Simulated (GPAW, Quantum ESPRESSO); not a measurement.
# Near-edge structure at the Al K edge of AlWO4 (Cmmm), part 4 of 5

Aim: the Al K edge of AlWO4 (Cmmm) by two routes, a Lanczos recursion (XSpectra) and a sum over empty bands (GPAW), to see which features are robust.

Quantum ESPRESSO 7.5 and GPAW 26.7.0; core-hole supercells, plane-wave PAW LDA.

So far. Step 8 (Spectrum with XCH, Al atom 2 (Quantum ESPRESSO)): The total-energy difference is 1564.98 eV. One term is added: -13.88 eV, since the hole is spin-paired here and a spin-polarised one costs that much less in the free atom (computed apart). The photon energy is then 1551.10 eV. The tabulated edge of the element is 1559 eV. The functional leaves an error in such absolute values: in the free atom LDA prices this hole 7.2 eV below PBE (computed apart), and PBE is itself good to a few eV.

## (11) Spectrum without a core hole, Al atom 2 (GPAW)

Level of this step: X-ray absorption from dipole matrix elements to empty bands, plane-wave PAW LDA (GPAW).

Without a hole the spectrum is the empty density of states of the right symmetry on the absorber, weighted by matrix elements. It needs only the small cell and serves as the baseline. The data set with a hole of occupation 0 only carries the core orbital.

File xas.py:

```python
import numpy as np
from ase import Atoms
from ase.parallel import parprint, paropen
from gpaw import GPAW, PW, FermiDirac, Mixer, MixerDif, setup_paths
from gpaw.test import gen
setup_paths.insert(0, '.')
gen('Al', name='nch1s', xcname='LDA', corehole=(1, 0, 0), write_xml=True)
from gpaw.mpi import world
world.barrier()

atoms = Atoms('WAlO4',
    cell=[[3.17173431, -3.32172528, 0],
     [3.17173431, 3.32172528, 0],
     [0, 0, 2.82216346]],
    scaled_positions=[[0, 0, 0.5],
     [0.5, 0.5, 0],
     [0.21529261, 0.78470739, 0],
     [0.78470739, 0.21529261, 0],
     [0.69829635, 0.69829635, 0.5],
     [0.30170365, 0.30170365, 0.5]],
    pbc=True)
atoms.calc = calc = GPAW(legacy_gpaw=True, mode=PW(500, force_complex_dtype=True), xc='LDA', setups={1: 'nch1s'},
    kpts={'size': (8, 8, 12), 'gamma': True}, occupations=FermiDirac(0.1),
    charge=0, mixer=Mixer(0.1, 5, 50), maxiter=150,
    convergence={'density': 0.0001, 'eigenstates': 1e-6}, txt='scf.txt')
energy = atoms.get_potential_energy() + calc.get_reference_energy()
ef = calc.get_fermi_level()
out = dict(energy=energy, fermi=ef, forces=atoms.get_forces().tolist())
parprint(f'all-electron energy {energy:.4f} eV, Fermi level {ef:.4f} eV')
ev = np.array([[calc.get_eigenvalues(k, s) for k in range(len(calc.get_ibz_k_points()))] for s in range(calc.get_number_of_spins())])
out['homo'], out['lumo'], out['counts'] = ev[ev < ef].max(), ev[ev > ef].min(), sorted(set((ev < ef).sum((0, 2)).tolist()))
out['filled'] = (ev[:, 0] < ef).sum(1).tolist()

from ase.units import Ha
from gpaw.xas import dipole_matrix_elements
nb = int(calc.get_number_of_electrons() / 2) + 44
top = nb
nscf = calc.fixed_density(kpts={'size': (6, 6, 9), 'gamma': True},
    convergence={'eigenstates': 1.0}, txt='nscf.txt')
nscf.diagonalize_full_hamiltonian(nbands=nb)
cell = atoms.cell.array
ops = [cell.T @ U.T @ np.linalg.inv(cell.T) for U in nscf.wfs.kd.symmetry.op_scc]
E = np.arange(-25, 34, 0.1)
fwhm = np.interp(E, [4, 25], [0.9, 3.5])
Y, X, zero, highest = 0, 0, 1e9, 1e9
for spin in range(nscf.get_number_of_spins()):
    wfs = nscf.wfs
    mine = wfs.bd.get_slice()  # this rank's bands
    A = dipole_matrix_elements(wfs.setups[1])
    eps = np.zeros((wfs.kd.nibzkpts, nb))
    d = np.zeros((3, A.shape[1], wfs.kd.nibzkpts, nb), complex)
    for kpt in wfs.kpt_u:
        if kpt.s == spin and 1 in kpt.P_ani:
            eps[kpt.k, mine] = kpt.eps_n * Ha
            d[:, :, kpt.k, mine] = (kpt.weight * wfs.nspins / 2) ** 0.5 * np.inner(A, kpt.P_ani[1])
    world.sum(eps)
    world.sum(d)
    T = np.einsum('amkn,bmkn->abkn', d, d.conj()).real
    T = sum(np.einsum('ai,ijkn,bj->abkn', R, T, R) for R in ops) / len(ops)
    empty = eps > ef
    zero, highest = min(zero, eps[empty].min()), min(highest, eps[:, top - 1].min())
    lines = [(eps, T, empty)] if spin == 0 else lines + [(eps, T, empty)]
for eps, T, empty in lines:
    f = np.einsum('aakn->akn', T).reshape(3, -1)
    x = eps.ravel() - zero
    w = np.interp(x, E, fwhm) / 2.35482
    g = np.exp(-0.5 * ((E[:, None] - x) / w) ** 2) / (w * (2 * np.pi) ** 0.5)
    Y = Y + (f * empty.ravel()) @ g.T
    X = X + (f * ~empty.ravel()) @ g.T
out.update(E=E.round(2).tolist(), xas=Y.tolist(), xes=X.tolist(), zero=zero, valid=highest - zero, nk=len(eps), nb=nb)
for i in range(0, len(E), 10):
    parprint(f'{E[i]:7.2f}', *(f'{v:10.3e}' for v in Y[:, i]))
import json
with paropen('out.json', 'w') as f:
    json.dump(out, f)
```

Launch:

```sh
$ OMP_NUM_THREADS=1 mpirun -n 4 gpaw python xas.py
```

Numbers of over 12 decimals in the logs are rounded to 6 here.

Output:

```text
Input parameters:
  convergence: {density: 0.0001,
                eigenstates: 1e-06}
  kpts: {gamma: True,
         size: (8, 8, 12)}
  maxiter: 150
  mixer: {backend: pulay,
          beta: 0.1,
          method: separate,
          nmaxold: 5,
          weight: 50}
  mode: {ecut: 500.0,
         force_complex_dtype: True,
         name: pw}
  occupations: {fixmagmom: False,
                name: fermi-dirac,
[...]
*p    :     0.897711
*d    :     0.000000
--------------------------------

Diagonalizing with gridspacing h=0.050

state   all-electron     PAW
-------------------------------
3s:      -0.287726    -0.287811
3p:      -0.102289    -0.102345
*d:                    0.027274
*f:                    0.064816
-------------------------------
all-electron energy -453260.7003 eV, Fermi level 8.6264 eV
[...]
32.00  8.738e-06  7.610e-06  8.137e-06
  33.00  8.233e-06  7.402e-06  7.737e-06
[key lines of the parts left out:]
Converged after 13 iterations.
Dipole moment: (-0.000000, -0.000000, -0.000000) |e|*Ang
Free energy:    -54.559787
Fermi level: 8.62641
```

The Al K spectrum, Al atom 2, no core hole (energy from the lowest empty level; intensity scaled to a mean of 1 over the first 20 eV; polarised curves are means over the symmetry-equivalent atoms):

```tsv
E (eV)	isotropic	ε ∥ x	ε ∥ y	ε ∥ z
-2.00	0.00	0.00	0.00	0.00
-1.25	0.00	0.00	0.00	0.00
-0.50	0.01	0.03	0.00	0.00
0.25	0.10	0.18	0.02	0.09
1.00	0.15	0.13	0.09	0.23
1.75	0.04	0.03	0.06	0.04
2.50	0.01	0.00	0.02	0.00
3.25	0.00	0.00	0.00	0.00
4.00	0.03	0.00	0.04	0.05
4.75	0.18	0.01	0.32	0.22
5.50	0.27	0.02	0.45	0.33
6.25	0.21	0.21	0.17	0.26
7.00	0.35	0.80	0.11	0.15
7.75	0.52	1.06	0.25	0.23
8.50	0.46	0.72	0.36	0.31
9.25	0.53	0.68	0.45	0.47
10.00	0.78	0.93	0.68	0.74
10.75	1.12	1.40	1.13	0.84
11.50	1.75	2.09	2.12	1.03
12.25	2.55	2.77	3.29	1.59
13.00	2.97	2.69	3.52	2.69
13.75	2.91	1.99	2.68	4.07
14.50	2.57	1.56	1.73	4.42
15.25	2.01	1.51	1.30	3.20
16.00	1.50	1.53	1.34	1.65
16.75	1.24	1.45	1.48	0.79
17.50	1.15	1.35	1.50	0.61
18.25	1.15	1.27	1.42	0.76
19.00	1.15	1.14	1.31	0.99
19.75	1.09	0.94	1.15	1.18
20.50	0.97	0.76	0.93	1.21
21.25	0.82	0.66	0.73	1.07
22.00	0.67	0.63	0.56	0.82
22.75	0.55	0.62	0.45	0.59
23.50	0.47	0.59	0.38	0.44
24.25	0.42	0.54	0.36	0.37
25.00	0.41	0.50	0.37	0.37
25.75	0.42	0.48	0.40	0.39
26.50	0.45	0.48	0.46	0.42
27.25	0.50	0.50	0.54	0.46
28.00	0.57	0.55	0.66	0.50
28.75	0.66	0.63	0.78	0.56
29.50	0.76	0.74	0.88	0.65
30.25	0.85	0.86	0.93	0.76
31.00	0.91	0.95	0.92	0.86
31.75	0.92	0.99	0.87	0.91
```

Main maxima below 24 eV (height): 0.9 eV (0.15), 7.8 eV (0.52) and 13.2 eV (2.99). 

The same matrix elements for filled bands give the Al K emission of Al atom 2 (ground-state approximation; energy from the lowest empty level, largest value 1):

```tsv
E (eV)	emission
-24.00	0.00
-23.25	0.00
-22.50	0.00
-21.75	0.00
-21.00	0.03
-20.25	0.20
-19.50	0.44
-18.75	0.29
-18.00	0.02
-17.25	0.00
-16.50	0.00
-15.75	0.00
-15.00	0.00
-14.25	0.00
-13.50	0.00
-12.75	0.00
-12.00	0.00
-11.25	0.00
-10.50	0.00
-9.75	0.07
-9.00	0.39
-8.25	0.81
-7.50	0.98
-6.75	0.71
-6.00	0.68
-5.25	0.81
-4.50	0.69
-3.75	0.32
-3.00	0.11
-2.25	0.02
-1.50	0.06
-0.75	0.07
0.00	0.08
0.75	0.01
1.50	0.00
2.25	0.00
3.00	0.00
```

Emission maxima: -19.4 eV (0.45), -7.8 eV (1.00), -5.0 eV (0.85) and -0.2 eV (0.08).

## (12) Supercell without a hole, the energy reference (GPAW)

Total energies of two programs can't be mixed, so the cell and mesh of GPAW's hole run get a reference energy of their own.

File scf.py:

```python
import numpy as np
from ase import Atoms
from ase.parallel import parprint, paropen
from gpaw import GPAW, PW, FermiDirac, Mixer, MixerDif, setup_paths
from gpaw.test import gen
setup_paths.insert(0, '.')
gen('Al', name='nch1s', xcname='LDA', corehole=(1, 0, 0), write_xml=True)
from gpaw.mpi import world
world.barrier()

atoms = Atoms('W5Al5O20',
    cell=[[0, 6.64345056, 0],
     [-6.34346862, 0, 2.82216346],
     [3.17173431, -3.32172528, 5.64432692]],
    scaled_positions=[[0.1, 0.1, 0.2],
     [0.3, 0.3, 0.6],
     [0.7, 0.7, 0.4],
     [0.5, 0.5, 0],
     [0.9, 0.9, 0.8],
     [0.1, 0.6, 0.2],
     [0.3, 0.8, 0.6],
     [0.7, 0.2, 0.4],
     [0.5, 0, 0],
     [0.9, 0.4, 0.8],
     [0.38470739, 0.6, 0.2],
     [0.58470739, 0.8, 0.6],
     [0.98470739, 0.2, 0.4],
     [0.78470739, 0, 0],
     [0.18470739, 0.4, 0.8],
     [0.81529261, 0.6, 0.2],
     [0.01529261, 0.8, 0.6],
     [0.41529261, 0.2, 0.4],
     [0.21529261, 0, 0],
     [0.61529261, 0.4, 0.8],
     [0.23965927, 0.54136292, 0.47931854],
     [0.43965927, 0.74136292, 0.87931854],
     [0.83965927, 0.14136292, 0.67931854],
     [0.63965927, 0.94136292, 0.27931854],
     [0.03965927, 0.34136292, 0.07931854],
     [0.16034073, 0.85863708, 0.32068146],
     [0.36034073, 0.05863708, 0.72068146],
     [0.76034073, 0.45863708, 0.52068146],
     [0.56034073, 0.25863708, 0.12068146],
     [0.96034073, 0.65863708, 0.92068146]],
    pbc=True)
atoms.calc = calc = GPAW(legacy_gpaw=True, mode=PW(500, force_complex_dtype=True), xc='LDA', setups={5: 'nch1s'},
    kpts={'size': (4, 3, 4), 'gamma': True}, occupations=FermiDirac(0.1),
    charge=0, mixer=Mixer(0.1, 5, 50), maxiter=150,
    convergence={'density': 0.0001, 'eigenstates': 1e-6}, txt='scf.txt')
energy = atoms.get_potential_energy() + calc.get_reference_energy()
ef = calc.get_fermi_level()
out = dict(energy=energy, fermi=ef, forces=atoms.get_forces().tolist())
parprint(f'all-electron energy {energy:.4f} eV, Fermi level {ef:.4f} eV')
ev = np.array([[calc.get_eigenvalues(k, s) for k in range(len(calc.get_ibz_k_points()))] for s in range(calc.get_number_of_spins())])
out['homo'], out['lumo'], out['counts'] = ev[ev < ef].max(), ev[ev > ef].min(), sorted(set((ev < ef).sum((0, 2)).tolist()))
out['filled'] = (ev[:, 0] < ef).sum(1).tolist()
import json
with paropen('out.json', 'w') as f:
    json.dump(out, f)
```

Launch:

```sh
$ OMP_NUM_THREADS=1 mpirun -n 4 gpaw python scf.py
```

Output:

```text
Input parameters:
  convergence: {density: 0.0001,
                eigenstates: 1e-06}
  kpts: {gamma: True,
         size: (4, 3, 4)}
  maxiter: 150
  mixer: {backend: pulay,
          beta: 0.1,
          method: separate,
          nmaxold: 5,
          weight: 50}
  mode: {ecut: 500.0,
         force_complex_dtype: True,
         name: pw}
  occupations: {fixmagmom: False,
                name: fermi-dirac,
[...]
warnings.warn('Using symmetrized grid: ({},{},{}).\n'.format(*N_c))
<dir> UserWarning: Using symmetrized grid: (40,36,40).

  warnings.warn('Using symmetrized grid: ({},{},{}).\n'.format(*N_c))
<dir> UserWarning: Initial realspace grid (35,36,40) inconsistent with symmetries.
  warnings.warn(
<dir> UserWarning: Using symmetrized grid: (40,36,40).

  warnings.warn('Using symmetrized grid: ({},{},{}).\n'.format(*N_c))
all-electron energy -2266303.5055 eV, Fermi level 8.5895 eV
[key lines of the parts left out:]
Converged after 16 iterations.
Dipole moment: (-0.000000, -0.000000, -0.000000) |e|*Ang
Free energy:   -272.796767
Fermi level: 8.58954
```

Reference energy: -2266303.505 eV with the cores included.

(Continued in part 5 of 5.)

[Banner, clock and machine lines of the logs are left out without a mark of their own.]

[Logs are printed without paths, hosts, clocks, repeated set-up lines and the standing remarks that a program may print on its own settings, such as how far it seeks lower states.]

[Hosts, paths, dates, database ids (printed as entryN), source tags and the programs' standing remarks are cut or masked in the printed files.]

[Lists of maxima count a maximum above −3 eV only where it reaches 4 % of the highest in the window and stands out from its surroundings by 2 % of it (1.5 % where it reaches 55 %); shoulders and weaker maxima are passed over, and of the rest the first, up to two pre-edge ones and the few strongest are named.]
